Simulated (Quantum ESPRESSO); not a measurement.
**FeAgO2: which magnetic order is lowest**

Wanted: the moments of FeAgO2 and the energy of each order that was tried.

Program: Quantum ESPRESSO 7.5. Level of theory: LDA; plane waves with GBRV 1.5 LDA potentials, no spin-orbit coupling. Results are calculated unless marked as measured.

Most raw output is cut from this account.

## 1. The structure

Symmetry: R-3m, No. 166, trigonal system. The conventional cell has a = 3.039 Å, b = 3.039 Å, c = 18.590 Å, α = 90.00°, β = 90.00°, γ = 120.00°. Fe has 6 O at 2.04 Å nearest. Ag has 2 O at 2.07 Å nearest. Nearest to O lie 3 Fe at 2.04 Å and 1 Ag at 2.07 Å. Farther neighbours and most contacts between anions are not listed.

The cell comes from the Crystallography Open Database.

## 2. Start 1: ferro +

The signs are those of the starting moments on the seeded atoms, the atoms that are given a moment.

pw.in reads:

```
&CONTROL
  calculation = 'scf'
  prefix = 'pwscf'
  outdir = './tmp'
  pseudo_dir = './pseudo'
  disk_io = 'nowf'
/
&SYSTEM
  ibrav = 0
  nat = 4
  ntyp = 3
  ecutwfc = 40
  ecutrho = 280
  nbnd = 34
  occupations = 'smearing'
  smearing = 'fd'
  degauss = 0.00367493
  nspin = 2
  starting_magnetization(1) = 0.25
  starting_magnetization(2) = 0
  starting_magnetization(3) = 0
/
&ELECTRONS
  conv_thr = 8d-09
  electron_maxstep = 150
  mixing_beta = 0.3
/
ATOMIC_SPECIES
Fe     55.8450 fe_lda_v1.5.uspp.F.UPF
Ag    107.8682 ag_lda_v1.4.uspp.F.UPF
O      15.9990 o_lda_v1.2.uspp.F.UPF
CELL_PARAMETERS angstrom
   1.5195500000    0.8773126015    6.1966666667
  -1.5195500000    0.8773126015    6.1966666667
   0.0000000000   -1.7546252031    6.1966666667
ATOMIC_POSITIONS crystal
Fe      0.5000000000    0.5000000000    0.5000000000
Ag      0.0000000000    0.0000000000    0.0000000000
O       0.1112000000    0.1112000000    0.1112000000
O       0.8888000000    0.8888000000    0.8888000000
K_POINTS automatic
8 8 8 0 0 0
```

On the command line:

```bash
> OMP_NUM_THREADS=1 mpirun -n 4 pw.x -nk 4 -in pw.in > pw.out
```

It took 2.9 min on 4 MPI ranks of Arm Neoverse V2, shared host; peak memory 0.54 GiB; 12 min of CPU time.

Spin moment in the atom's sphere by atom:

| atom | spin moment in the atom's sphere (μB) |
| --- | --- |
| Fe1 | 3.36 |
| Ag2 | 0.04 |
| O3 | 0.21 |
| O4 | 0.21 |

This step gave:

```
smearing term TS       : 0.03951 eV
magnetization          : 4.186 μB
absolute magnetization : 4.187 μB
final state            : ferromagnetic
```

Spin density in the ac plane of the conventional cell at fractional y = 0.000, with atoms of Fe and Ag and O within 0.2 Å of it.

Ten even steps from '_' (0.0 e/Å³) to '@' (4.9 e/Å³), each cell a mean:
```
____________________________
____________________________
____________________________
____________________________
____________________________
____________________________
____________________________
____________________________
____________________________
____________________________
____________________________
@@##--________________..--%%
**==..__________________::++
____________________________
____________________________
____________________________
____________________________
____________________________
____________________________
____________________________
____________________________
____________________________
____________________________
____________________________
```
Columns run along a (3.0 Å), rows up along c (18.6 Å), edges of the conventional cell, whose origin can differ from the input's. Atoms in or near the plane, at fractional coordinates: Fe at (0.00, 0.50), Ag at (0.00, 0.00), O at (0.00, 0.11), O at (0.00, 0.89).

Valence density in the ac plane of the conventional cell at fractional y = 0.000, with atoms of Fe and Ag and O within 0.2 Å of it. It is the smooth field of the valence electrons, not physical close to the nuclei.

Ten steps, logarithmic in the rise over the least value, from '_' (0 e/Å³) to '@' (15 e/Å³), each cell a mean:
```
%%%%##++--::..__..::==**%%%%
====--::..__________..::--==
%%##**==::....__....--++**##
++====--::::::::::::::--==++
______..::::------::....____
________..::::::::::..______
__________..........________
____....::----==----::....__
______..::::------::....____
__________..........________
::::::..::::::::::::....::::
@@@@%%++::::::::::::--++%%@@
@@%%##==::::::::::::--++##@@
..........::::::::::........
__________..........________
____....::----==----::....__
______..::::------::....____
__________..........________
______....::::--::::..______
........::::------::........
****++--::::::::::::::==++**
####**==::..____....--==**##
====--::..________....::--==
@@@@%%**--::......::==##%%@@
```
Columns run along a (3.0 Å), rows up along c (18.6 Å), edges of the conventional cell, whose origin can differ from the input's. Atoms in or near the plane, at fractional coordinates: Fe at (0.00, 0.50), Ag at (0.00, 0.00), O at (0.00, 0.11), O at (0.00, 0.89).

## 3. Start 2: antiferro q=(1/2,1/2,1/2) +−

This order needs a doubled cell of 8 atoms. The wavevector q is in fractions of the reciprocal vectors of the crystal's primitive cell, as the cells of these inputs are built from it; moments change sign between cells as cos(2π q·R).

pw.in reads:

```
&CONTROL
  calculation = 'scf'
  prefix = 'pwscf'
  outdir = './tmp'
  pseudo_dir = './pseudo'
  disk_io = 'nowf'
/
&SYSTEM
  ibrav = 0
  nat = 8
  ntyp = 4
  ecutwfc = 40
  ecutrho = 280
  nbnd = 60
  occupations = 'smearing'
  smearing = 'fd'
  degauss = 0.00367493
  nspin = 2
  starting_magnetization(1) = 0.25
  starting_magnetization(2) = -0.25
  starting_magnetization(3) = 0
  starting_magnetization(4) = 0
/
&ELECTRONS
  conv_thr = 1.6d-08
  electron_maxstep = 150
  mixing_beta = 0.3
/
ATOMIC_SPECIES
Fe1    55.8450 fe_lda_v1.5.uspp.F.UPF
Fe2    55.8450 fe_lda_v1.5.uspp.F.UPF
Ag    107.8682 ag_lda_v1.4.uspp.F.UPF
O      15.9990 o_lda_v1.2.uspp.F.UPF
CELL_PARAMETERS angstrom
   3.0391000000    1.7546252030   12.3933333334
   0.0000000000    1.7546252030   12.3933333334
   1.5195500000   -0.8773126016   12.3933333334
ATOMIC_POSITIONS crystal
Fe1     0.7500000000    0.5000000000    0.5000000000
Fe2     0.2500000000    0.5000000000    0.5000000000
Ag      0.0000000000    0.0000000000    0.0000000000
Ag      0.5000000000    0.0000000000    0.0000000000
O       0.9444000000    0.1112000000    0.1112000000
O       0.4444000000    0.1112000000    0.1112000000
O       0.5556000000    0.8888000000    0.8888000000
O       0.0556000000    0.8888000000    0.8888000000
K_POINTS automatic
4 8 8 0 0 0
```

Run time: 31 min. Hardware: 4 MPI ranks; peak memory 1.7 GiB.

Residual by cycle:

cycle, log10 residual and a bar from the least value:
```
        1        3.1 ##############################
        4        1.7 #######################
        7        1.0 ####################
       11       -1.0 ##########
       14       -1.0 ##########
       17        0.1 ###############
       20       -0.9 ##########
       23       -1.2 #########
       26       -1.1 #########
       30       -1.2 #########
       33       -3.0 
       36       -2.7 #
```

The run was cut off at its time limit.

After 36 cycles the residual stands at 0.0018.

## 4. Run 3, typed as antiferro q=(0,0,1/2) +−

This order needs a doubled cell of 8 atoms.

pw.in reads:

```
&CONTROL
  calculation = 'scf'
  prefix = 'pwscf'
  outdir = './tmp'
  pseudo_dir = './pseudo'
  disk_io = 'nowf'
/
&SYSTEM
  ibrav = 0
  nat = 8
  ntyp = 4
  ecutwfc = 40
  ecutrho = 280
  nbnd = 60
  occupations = 'smearing'
  smearing = 'fd'
  degauss = 0.00367493
  nspin = 2
  starting_magnetization(1) = 0.25
  starting_magnetization(2) = -0.25
  starting_magnetization(3) = 0
  starting_magnetization(4) = 0
/
&ELECTRONS
  conv_thr = 1.6d-08
  electron_maxstep = 150
  mixing_beta = 0.3
/
ATOMIC_SPECIES
Fe1    55.8450 fe_lda_v1.5.uspp.F.UPF
Fe2    55.8450 fe_lda_v1.5.uspp.F.UPF
Ag    107.8682 ag_lda_v1.4.uspp.F.UPF
O      15.9990 o_lda_v1.2.uspp.F.UPF
CELL_PARAMETERS angstrom
   1.5195500000    0.8773126015    6.1966666667
  -1.5195500000    0.8773126015    6.1966666667
   0.0000000000   -3.5092504062   12.3933333334
ATOMIC_POSITIONS crystal
Fe1     0.5000000000    0.5000000000    0.2500000000
Fe2     0.5000000000    0.5000000000    0.7500000000
Ag      0.0000000000    0.0000000000    0.0000000000
Ag      0.0000000000    0.0000000000    0.5000000000
O       0.1112000000    0.1112000000    0.0556000000
O       0.1112000000    0.1112000000    0.5556000000
O       0.8888000000    0.8888000000    0.4444000000
O       0.8888000000    0.8888000000    0.9444000000
K_POINTS automatic
8 8 4 0 0 0
```

The job ended after 13 min (4 MPI ranks; peak memory 1.2 GiB).

Spin moment in the atom's sphere by atom:

| atom | spin moment in the atom's sphere (μB) |
| --- | --- |
| Fe1 | 3.43 |
| Fe2 | -3.43 |
| Ag3 | 0.00 |
| Ag4 | 0.00 |
| O5 | 0.07 |
| O6 | -0.07 |
| O7 | 0.07 |
| O8 | -0.07 |

This step gave:

* smearing term TS: 0.03036 eV
* magnetization: 0 μB
* absolute magnetization: 7.783 μB
* final state: antiferromagnetic

## 5. Run 4 (no spin polarisation)

pw.in reads:

```
&CONTROL
  calculation = 'scf'
  prefix = 'pwscf'
  outdir = './tmp'
  pseudo_dir = './pseudo'
  disk_io = 'nowf'
/
&SYSTEM
  ibrav = 0
  nat = 4
  ntyp = 3
  ecutwfc = 40
  ecutrho = 280
  nbnd = 32
  occupations = 'smearing'
  smearing = 'fd'
  degauss = 0.00367493
/
&ELECTRONS
  conv_thr = 8d-09
  electron_maxstep = 150
  mixing_beta = 0.3
/
ATOMIC_SPECIES
Fe     55.8450 fe_lda_v1.5.uspp.F.UPF
Ag    107.8682 ag_lda_v1.4.uspp.F.UPF
O      15.9990 o_lda_v1.2.uspp.F.UPF
CELL_PARAMETERS angstrom
   1.5195500000    0.8773126015    6.1966666667
  -1.5195500000    0.8773126015    6.1966666667
   0.0000000000   -1.7546252031    6.1966666667
ATOMIC_POSITIONS crystal
Fe      0.5000000000    0.5000000000    0.5000000000
Ag      0.0000000000    0.0000000000    0.0000000000
O       0.1112000000    0.1112000000    0.1112000000
O       0.8888000000    0.8888000000    0.8888000000
K_POINTS automatic
8 8 8 0 0 0
```

It took 64 s on 4 MPI ranks; peak memory 0.42 GiB; 4.3 min of CPU time.

Read from the output:

```yaml
smearing_term_ts: 0.07040 eV
final_state: non-magnetic (no spin polarisation)
```

## 6. Energies of the orders

An order is kept where moments of 0.15 μB or more survive with the typed signs; meshes match where a doubled cell samples the same k points as the first cell.

Orders:

| start | final state | typed order kept | energy over the lowest (meV a seeded atom) | largest site moment (μB) | net moment (μB a cell of the first run) | mesh matched | CPU time (s) |
| --- | --- | --- | --- | --- | --- | --- | --- |
| ferro + | ferromagnetic | yes | 123.7 | 3.363 | 4.186 | yes | 706.4 |
| antiferro q=(0,0,1/2) +- | antiferromagnetic | yes | 0 | 3.433 | 0 | yes | 3197 |
| no spin polarisation | non-magnetic | - | 379.6 | 0 | 0 | yes | 255.6 |

## 7. Results

```json
{"lowest state found": "antiferromagnetic (from antiferro q=(0,0,1/2) +-)", "largest site moment": "3.43 μB", "next state with moments": "ferromagnetic, 124 meV a seeded atom higher", "state without moments": "380 meV a seeded atom higher"}
```

What this shows: This is the lowest of 3 collinear or spinless starts, no proof of the ground state. 1 further start did not converge. No Hubbard term acts here. In such compounds local and semilocal functionals without one often delocalise the d electrons, and can shrink or lose moments and miss the size, sign and order of the couplings. The smearing term is large for its width, so states at the Fermi level are partly filled: at this level the cell is a metal or has a gap of a few widths at most.

[Logs and program files are shortened in this print: banners, set-up blocks, solver, clock and traceback lines can be left out without a mark of their own.]

[Logs are printed without paths, hosts, clocks, repeated set-up lines and the standing remarks that a program may print on its own settings, such as how far it seeks lower states.]

[Hosts, paths, dates, database ids (printed as entryN), source tags and the programs' standing remarks are cut or masked in the printed files.]

[Where a cell is said to come from a database of computed structures, the database is the Materials Project.]
